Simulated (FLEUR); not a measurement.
# How the functional moves the magnetism of GaFe3, part 3 of 3

Aim: see how far the moments and order energies of GaFe3 move with the functional, and what each set costs.

FLEUR MaX-R8.1; several functionals; all-electron FLAPW, Dirac cores, scalar-relativistic bands.

So far, largest spin moment in the muffin-tin sphere (μB): step 2 (rung 1 (LDA (VWN)), start ferro +++, LDA LAPW, FLEUR) 2.39; step 4 (PBE LAPW) 2.44; step 5 (PBE LAPW, ferrimagnetic, start moments [0.0, 2.8, 2.8, -2.8] μB) 2.20; step 6 (PBEsol LAPW) 2.43; step 7 (PBEsol LAPW, ferrimagnetic, start moments [0.0, 2.8, 2.8, -2.8] …) 2.19.

### Step 10. Set 5 (Wu-Cohen GGA), start ferro +++

Level of this step: Wu-Cohen GGA; all-electron FLAPW, Dirac cores, scalar-relativistic bands (FLEUR).

Input file inp.xml:

```
<?xml version="1.0" encoding="UTF-8" standalone="no"?>
<fleurInput fleurInputVersion="0.39">
   <comment>
      GaFe3
   </comment>
   <calculationSetup>
      <cutoffs Kmax="3.6" Gmax="14.4" GmaxXC="14.4" numbands="0"/>
      <scfLoop itmax="90" minDistance="0.00002" maxIterBroyd="15" imix="Anderson" alpha="0.05" precondParam="0.0" spinf="2.0" sdNocoIR="T"/>
      <coreElectrons ctail="T" frcor="F" kcrel="0" coretail_lmax="0"/>
      <xcFunctional name="wc" relativisticCorrections="F"/>
      <magnetism jspins="2"/>
      <soc l_soc="F" theta="0.0" phi="0.0" spav="F"/>
      <expertModes spex="0" secvar="F"/>
      <geometryOptimization l_f="F" forcealpha="1.0" forcemix="BFGS" epsdisp="0.00001" epsforce="0.00001"/>
      <ldaU l_linMix="F" mixParam="0.05" spinf="1.0"/>
   </calculationSetup>
   <cell>
      <bzIntegration valenceElectrons="61.0" mode="hist" fermiSmearingEnergy="0.00183747">
         <kPointListSelection listName="default-1"/>
         <xi:include xmlns:xi="http://www.w3.org/2001/XInclude" href="kpts.xml"> </xi:include>
      </bzIntegration>
      <xi:include xmlns:xi="http://www.w3.org/2001/XInclude" href="sym.xml"> </xi:include>
      <bulkLattice scale="1.0">
         <bravaisMatrix>
            <row-1>    6.9938763871446001     0.0000000000000000     0.0000000000000000</row-1>
            <row-2>    0.0000000000000000     6.9938763871446001     0.0000000000000000</row-2>
            <row-3>    0.0000000000000000     0.0000000000000000     6.9938763871446001</row-3>
         </bravaisMatrix>
      </bulkLattice>
   </cell>
   <atomSpecies>
      <species name="Gallium (Ga)" element="Ga" atomicNumber="31">
         <mtSphere radius="2.41" gridPoints="797" logIncrement="0.016"/>
         <atomicCutoffs lmax="10" lnonsphr="8"/>
         <electronConfig flipSpins="F">
            <coreConfig>(1s1/2) (2s1/2) (2p1/2) (2p3/2) (3s1/2) (3p1/2) (3p3/2)</coreConfig>
            <valenceConfig>(4s1/2) (3d3/2) (3d5/2) (4p1/2) (4p3/2)</valenceConfig>
            <stateOccupation state="(4p1/2)" spinUp="0.166667" spinDown="0.166667"/>
            <stateOccupation state="(4p3/2)" spinUp="0.333333" spinDown="0.333333"/>
         </electronConfig>
         <energyParameters s="4" p="4" d="3" f="4"/>
      </species>
      <species name="Iron (Fe) 2.800" element="Fe" atomicNumber="26">
         <mtSphere radius="2.41" gridPoints="797" logIncrement="0.015"/>
         <atomicCutoffs lmax="10" lnonsphr="8"/>
         <electronConfig flipSpins="F">
            <coreConfig>(1s1/2) (2s1/2) (2p1/2) (2p3/2)</coreConfig>
            <valenceConfig>(3s1/2) (3p1/2) (3p3/2) (4s1/2) (3d3/2) (3d5/2)</valenceConfig>
            <stateOccupation state="(3d3/2)" spinUp="1.4" spinDown="1.0"/>
            <stateOccupation state="(3d5/2)" spinUp="3.0" spinDown="0.6"/>
         </electronConfig>
         <energyParameters s="4" p="4" d="3" f="4"/>
         <lo type="SCLO" l="0" n="3" eDeriv="0"/>
         <lo type="SCLO" l="1" n="3" eDeriv="0"/>
      </species>
   </atomSpecies>
   <atomGroups>
      <atomGroup species="Gallium (Ga)">
         <relPos label="                   1">.0000000000 .0000000000 .0000000000</relPos>
         <force calculate="T" relaxXYZ="TTT"/>
      </atomGroup>
      <atomGroup species="Iron (Fe) 2.800">
         <relPos label="                   2">.0000000000 1.000/2.000 1.000/2.000</relPos>
         <relPos label="                   3">1.000/2.000 .0000000000 1.000/2.000</relPos>
         <relPos label="                   4">1.000/2.000 1.000/2.000 .0000000000</relPos>
         <force calculate="T" relaxXYZ="TTT"/>
      </atomGroup>
   </atomGroups>
   <output dos="F" band="F" slice="F">
      <bandDOS minEnergy="-.5*Htr" maxEnergy="0.5*Htr" sigma="0.015" storeEVData="T"/>
      <plotting iplot="0" polar="F">
         <plot TwoD="T" vec1="  1.0  0.0  0.0" vec2="  0.0  1.0  0.0" vec3="  0.0  0.0  1.0" zero="  0.0  0.0  0.0" file="plot"/>
      </plotting>
      <moessbauerParams electricFieldGradient="F" isomerShift="F" coreHyperfine="F" valenceHyperfine="F"/>
   </output>
</fleurInput>
```

Input file crystal.txt:

```
GaFe3
&input film=F cartesian=F /
3.70100000000  0.00000000000  0.00000000000
0.00000000000  3.70100000000  0.00000000000
0.00000000000  0.00000000000  3.70100000000
1.8897261246
1.0 1.0 1.0

4
31 0.00000000000  0.00000000000  0.00000000000
26 0.00000000000  0.50000000000  0.50000000000 : 2.800
26 0.50000000000  0.00000000000  0.50000000000 : 2.800
26 0.50000000000  0.50000000000  0.00000000000 : 2.800

&kpt div1=8 div2=8 div3=8 gamma=T /
```

Started as:

```sh
OMP_NUM_THREADS=1 inpgen -f crystal.txt > inpgen.log  # inp.xml is then edited as shown
OMP_NUM_THREADS=1 mpirun -n 2 fleur_MPI > fleur.log
```

Log:

```text
[banner, memory and clock lines left out]
Welcome to FLEUR        (www.flapw.de)
      MaX-Release 8.1          (www.max-centre.eu)

 ========== k-point set info ==========
 Selected k-point list: default-1
 k-point list type: mesh
 0 x 0 x 0
 Number of k points: 36

 [... set-up left out ...]
 Iteration:     1   Distance:      11.57302538 me/bohr^3
 Iteration:     2   Distance:      11.06147757 me/bohr^3
 Iteration:     3   Distance:       7.79321428 me/bohr^3
 Iteration:     4   Distance:       4.46443884 me/bohr^3
 Iteration:     5   Distance:       3.96646159 me/bohr^3
[...]
<sumOfEigenvalues value="    -3318.5894951745">
               <coreElectrons value="-3277.0770067321"/>
               <valenceElectrons value="-41.5124884424"/>
            </sumOfEigenvalues>
         [... left out ...]
            <freeEnergy value="-5760.9220327051"/>
            <extrapolationTo0K value="-5760.9217738011"/>
         </totalEnergy>
         <densityConvergence units="me/bohr^3">
            <chargeDensity spin="1" distance="0.0000054882"/>
            <chargeDensity spin="2" distance="0.0000096316"/>
            <overallChargeDensity distance="0.0000105156"/>
            <spinDensity distance="0.0000116276"/>
         </densityConvergence>
      </iteration>
```

It took 50 s on 2 MPI ranks of Arm Neoverse V2, shared host; peak memory 0.17 GiB.

Read from the output:

```
free energy                                                       : -156762.6746 eV
program's band gap on this mesh (in a metal only a level spacing) : 0.003665 eV
magnetization                                                     : 7.012 μB
final state                                                       : ferromagnetic, with opposed induced moments
largest moment                                                    : 2.420 μB
```

The largest moment moves by -0.01 μB from set 3, at 1.1 times its CPU time.

### Step 11. Set 5 (Wu-Cohen GGA), start ferri ++-

inp.xml, as its differences from that of step 10:

```diff
@@ -55,2 +55,15 @@
       </species>
+      <species name="Iron (Fe) -2.800" element="Fe" atomicNumber="26">
+         <mtSphere radius="2.41" gridPoints="797" logIncrement="0.015"/>
+         <atomicCutoffs lmax="10" lnonsphr="8"/>
+         <electronConfig flipSpins="F">
+            <coreConfig>(1s1/2) (2s1/2) (2p1/2) (2p3/2)</coreConfig>
+            <valenceConfig>(3s1/2) (3p1/2) (3p3/2) (4s1/2) (3d3/2) (3d5/2)</valenceConfig>
+            <stateOccupation state="(3d3/2)" spinUp="1.0" spinDown="1.4"/>
+            <stateOccupation state="(3d5/2)" spinUp="0.6" spinDown="3.0"/>
+         </electronConfig>
+         <energyParameters s="4" p="4" d="3" f="4"/>
+         <lo type="SCLO" l="0" n="3" eDeriv="0"/>
+         <lo type="SCLO" l="1" n="3" eDeriv="0"/>
+      </species>
    </atomSpecies>
@@ -64,2 +77,5 @@
          <relPos label="                   3">1.000/2.000 .0000000000 1.000/2.000</relPos>
+         <force calculate="T" relaxXYZ="TTT"/>
+      </atomGroup>
+      <atomGroup species="Iron (Fe) -2.800">
          <relPos label="                   4">1.000/2.000 1.000/2.000 .0000000000</relPos>
```

crystal.txt, as its differences from that of step 10:

```diff
@@ -12,3 +12,3 @@
 26 0.50000000000  0.00000000000  0.50000000000 : 2.800
-26 0.50000000000  0.50000000000  0.00000000000 : 2.800
+26 0.50000000000  0.50000000000  0.00000000000 : -2.800
```

Log:

```text
[banner, memory and clock lines left out]
Welcome to FLEUR        (www.flapw.de)
      MaX-Release 8.1          (www.max-centre.eu)

 ========== k-point set info ==========
 Selected k-point list: default-1
 k-point list type: mesh
 0 x 0 x 0
 Number of k points: 76

 [... set-up left out ...]
 Iteration:     1   Distance:      13.28341610 me/bohr^3
 Iteration:     2   Distance:      12.74928693 me/bohr^3
 Iteration:     3   Distance:       9.31567319 me/bohr^3
 Iteration:     4   Distance:       7.79540388 me/bohr^3
 Iteration:     5   Distance:       3.83311453 me/bohr^3
[...]
<sumOfEigenvalues value="    -3318.8001822997">
               <coreElectrons value="-3277.1991372650"/>
               <valenceElectrons value="-41.6010450347"/>
            </sumOfEigenvalues>
         [... left out ...]
            <freeEnergy value="-5760.8948002741"/>
            <extrapolationTo0K value="-5760.8940764461"/>
         </totalEnergy>
         <densityConvergence units="me/bohr^3">
            <chargeDensity spin="1" distance="0.0000080989"/>
            <chargeDensity spin="2" distance="0.0000103282"/>
            <overallChargeDensity distance="0.0000065245"/>
            <spinDensity distance="0.0000173771"/>
         </densityConvergence>
      </iteration>
```

The job ended after 2.6 min (2 MPI ranks; peak memory 0.21 GiB).

Read from the output:

- free energy: -156761.9335 eV
- program's band gap on this mesh (in a metal only a level spacing): 2.86e-4 eV
- magnetization: 2.121 μB
- final state: ferrimagnetic
- largest moment: 2.157 μB

This start lies +247.0 meV a seeded atom from the first, a change of -7.7 meV since set 3; its largest moment is 2.16 μB.

### Step 12. Set 6 (PW91), start ferro +++

inp.xml, as its differences from that of step 11:

```diff
@@ -9,3 +9,3 @@
       <coreElectrons ctail="T" frcor="F" kcrel="0" coretail_lmax="0"/>
-      <xcFunctional name="wc" relativisticCorrections="F"/>
+      <xcFunctional name="pw91" relativisticCorrections="F"/>
       <magnetism jspins="2"/>
@@ -55,15 +55,2 @@
       </species>
-      <species name="Iron (Fe) -2.800" element="Fe" atomicNumber="26">
-         <mtSphere radius="2.41" gridPoints="797" logIncrement="0.015"/>
-         <atomicCutoffs lmax="10" lnonsphr="8"/>
-         <electronConfig flipSpins="F">
-            <coreConfig>(1s1/2) (2s1/2) (2p1/2) (2p3/2)</coreConfig>
-            <valenceConfig>(3s1/2) (3p1/2) (3p3/2) (4s1/2) (3d3/2) (3d5/2)</valenceConfig>
-            <stateOccupation state="(3d3/2)" spinUp="1.0" spinDown="1.4"/>
-            <stateOccupation state="(3d5/2)" spinUp="0.6" spinDown="3.0"/>
-         </electronConfig>
-         <energyParameters s="4" p="4" d="3" f="4"/>
-         <lo type="SCLO" l="0" n="3" eDeriv="0"/>
-         <lo type="SCLO" l="1" n="3" eDeriv="0"/>
-      </species>
    </atomSpecies>
@@ -77,5 +64,2 @@
          <relPos label="                   3">1.000/2.000 .0000000000 1.000/2.000</relPos>
-         <force calculate="T" relaxXYZ="TTT"/>
-      </atomGroup>
-      <atomGroup species="Iron (Fe) -2.800">
          <relPos label="                   4">1.000/2.000 1.000/2.000 .0000000000</relPos>
```

crystal.txt, as its differences from that of step 11:

```diff
@@ -12,3 +12,3 @@
 26 0.50000000000  0.00000000000  0.50000000000 : 2.800
-26 0.50000000000  0.50000000000  0.00000000000 : -2.800
+26 0.50000000000  0.50000000000  0.00000000000 : 2.800
```

Log:

```text
[banner, memory and clock lines left out]
Welcome to FLEUR        (www.flapw.de)
      MaX-Release 8.1          (www.max-centre.eu)

 ========== k-point set info ==========
 Selected k-point list: default-1
 k-point list type: mesh
 0 x 0 x 0
 Number of k points: 36

 [... set-up left out ...]
 Iteration:     1   Distance:      11.20580978 me/bohr^3
 Iteration:     2   Distance:      10.71271949 me/bohr^3
 Iteration:     3   Distance:       7.67091726 me/bohr^3
 Iteration:     4   Distance:       4.43203717 me/bohr^3
 Iteration:     5   Distance:       3.99089852 me/bohr^3
[...]
<sumOfEigenvalues value="    -3319.8952284519">
               <coreElectrons value="-3278.5190467787"/>
               <valenceElectrons value="-41.3761816732"/>
            </sumOfEigenvalues>
         [... left out ...]
            <freeEnergy value="-5764.0231357036"/>
            <extrapolationTo0K value="-5764.0228777653"/>
         </totalEnergy>
         <densityConvergence units="me/bohr^3">
            <chargeDensity spin="1" distance="0.0000028854"/>
            <chargeDensity spin="2" distance="0.0000041634"/>
            <overallChargeDensity distance="0.0000032184"/>
            <spinDensity distance="0.0000064001"/>
         </densityConvergence>
      </iteration>
```

It took 55 s on 2 MPI ranks; peak memory 0.17 GiB; 1.8 min of CPU time.

Numbers from this step:

```yaml
free_energy: -156847.0599 eV
program_s_band_gap_on_this_mesh_in_a_metal_only_a_level_spacing: 0.002793 eV
magnetization: 7.012 μB
final_state: ferromagnetic, with opposed induced moments
largest_moment: 2.428 μB
```

The largest moment moves by +0.01 μB from set 5, at 1.1 times its CPU time.

### Step 13. Set 6 (PW91), start ferri ++-

inp.xml, as its differences from that of step 12:

```diff
@@ -55,2 +55,15 @@
       </species>
+      <species name="Iron (Fe) -2.800" element="Fe" atomicNumber="26">
+         <mtSphere radius="2.41" gridPoints="797" logIncrement="0.015"/>
+         <atomicCutoffs lmax="10" lnonsphr="8"/>
+         <electronConfig flipSpins="F">
+            <coreConfig>(1s1/2) (2s1/2) (2p1/2) (2p3/2)</coreConfig>
+            <valenceConfig>(3s1/2) (3p1/2) (3p3/2) (4s1/2) (3d3/2) (3d5/2)</valenceConfig>
+            <stateOccupation state="(3d3/2)" spinUp="1.0" spinDown="1.4"/>
+            <stateOccupation state="(3d5/2)" spinUp="0.6" spinDown="3.0"/>
+         </electronConfig>
+         <energyParameters s="4" p="4" d="3" f="4"/>
+         <lo type="SCLO" l="0" n="3" eDeriv="0"/>
+         <lo type="SCLO" l="1" n="3" eDeriv="0"/>
+      </species>
    </atomSpecies>
@@ -64,2 +77,5 @@
          <relPos label="                   3">1.000/2.000 .0000000000 1.000/2.000</relPos>
+         <force calculate="T" relaxXYZ="TTT"/>
+      </atomGroup>
+      <atomGroup species="Iron (Fe) -2.800">
          <relPos label="                   4">1.000/2.000 1.000/2.000 .0000000000</relPos>
```

crystal.txt, as its differences from that of step 12:

```diff
@@ -12,3 +12,3 @@
 26 0.50000000000  0.00000000000  0.50000000000 : 2.800
-26 0.50000000000  0.50000000000  0.00000000000 : 2.800
+26 0.50000000000  0.50000000000  0.00000000000 : -2.800
```

Log:

```text
[banner, memory and clock lines left out]
Welcome to FLEUR        (www.flapw.de)
      MaX-Release 8.1          (www.max-centre.eu)

 ========== k-point set info ==========
 Selected k-point list: default-1
 k-point list type: mesh
 0 x 0 x 0
 Number of k points: 76

 [... set-up left out ...]
 Iteration:     1   Distance:      12.67312237 me/bohr^3
 Iteration:     2   Distance:      12.16895750 me/bohr^3
 Iteration:     3   Distance:       9.10865140 me/bohr^3
 Iteration:     4   Distance:       7.70312177 me/bohr^3
 Iteration:     5   Distance:       4.03943066 me/bohr^3
[...]
<sumOfEigenvalues value="    -3320.1025439892">
               <coreElectrons value="-3278.6387095208"/>
               <valenceElectrons value="-41.4638344685"/>
            </sumOfEigenvalues>
         [... left out ...]
            <freeEnergy value="-5763.9953974235"/>
            <extrapolationTo0K value="-5763.9946918578"/>
         </totalEnergy>
         <densityConvergence units="me/bohr^3">
            <chargeDensity spin="1" distance="0.0000042548"/>
            <chargeDensity spin="2" distance="0.0000049414"/>
            <overallChargeDensity distance="0.0000065561"/>
            <spinDensity distance="0.0000064853"/>
         </densityConvergence>
      </iteration>
```

Wall time 2.5 min (2 MPI ranks); peak memory 0.21 GiB.

Numbers from this step:

```
free energy                                                       : -156846.3051 eV
program's band gap on this mesh (in a metal only a level spacing) : 5.58e-4 eV
magnetization                                                     : 2.148 μB
final state                                                       : ferrimagnetic
largest moment                                                    : 2.179 μB
```

This start lies +251.6 meV a seeded atom from the first, a change of +4.6 meV since set 5; its largest moment is 2.18 μB.

### Step 14. Side by side

List, by row:

| set | functional | state from the first start | state from the second start | second less first (meV a seeded atom) | moment, first (μB) | moment, second (μB) | CPU time (s), all starts |
| --- | --- | --- | --- | --- | --- | --- | --- |
| 1 | LDA (VWN) | ferromagnetic | ferrimagnetic | 238.1 | 2.386 | 2.069 | 380.1 |
| 2 | PBE | ferromagnetic | ferrimagnetic | 257 | 2.438 | 2.203 | 408.5 |
| 3 | PBEsol | ferromagnetic | ferrimagnetic | 254.7 | 2.428 | 2.189 | 394.2 |
| 5 | Wu-Cohen GGA | ferromagnetic | ferrimagnetic | 247 | 2.42 | 2.157 | 410.6 |
| 6 | PW91 | ferromagnetic | ferrimagnetic | 251.6 | 2.428 | 2.179 | 411.7 |

### Step 15. What came out

```json
{
  "range of the moment in the table, first start": "2.39 to 2.44 μB",
  "range of CPU time": "6.3 min to 6.9 min",
  "range of the energy difference": "238 to 257 meV a seeded atom"
}
```

**Reading.** For the first start the functionals give moments from 2.39 to 2.44 μB and energy differences from 238 to 257 meV a seeded atom, so the choice is one of physics, not of convergence; all use the same cell, so differences in their own lattice constants don't enter. The first start ends lower on every set. Set 4 gave no pair of finished runs and is missing from the table. Differences are of free energies, so a wide smearing enters them.

[Logs and program files are shortened in this print: banners, set-up blocks, solver, clock and traceback lines can be left out without a mark of their own.]

[Logs are printed without paths, hosts, clocks, repeated set-up lines and the standing remarks that a program may print on its own settings, such as how far it seeks lower states.]

[Hosts, paths, dates, database ids (printed as entryN), source tags and the programs' standing remarks are cut or masked in the printed files.]

[Where a cell is said to come from a database of computed structures, the database is the Materials Project.]
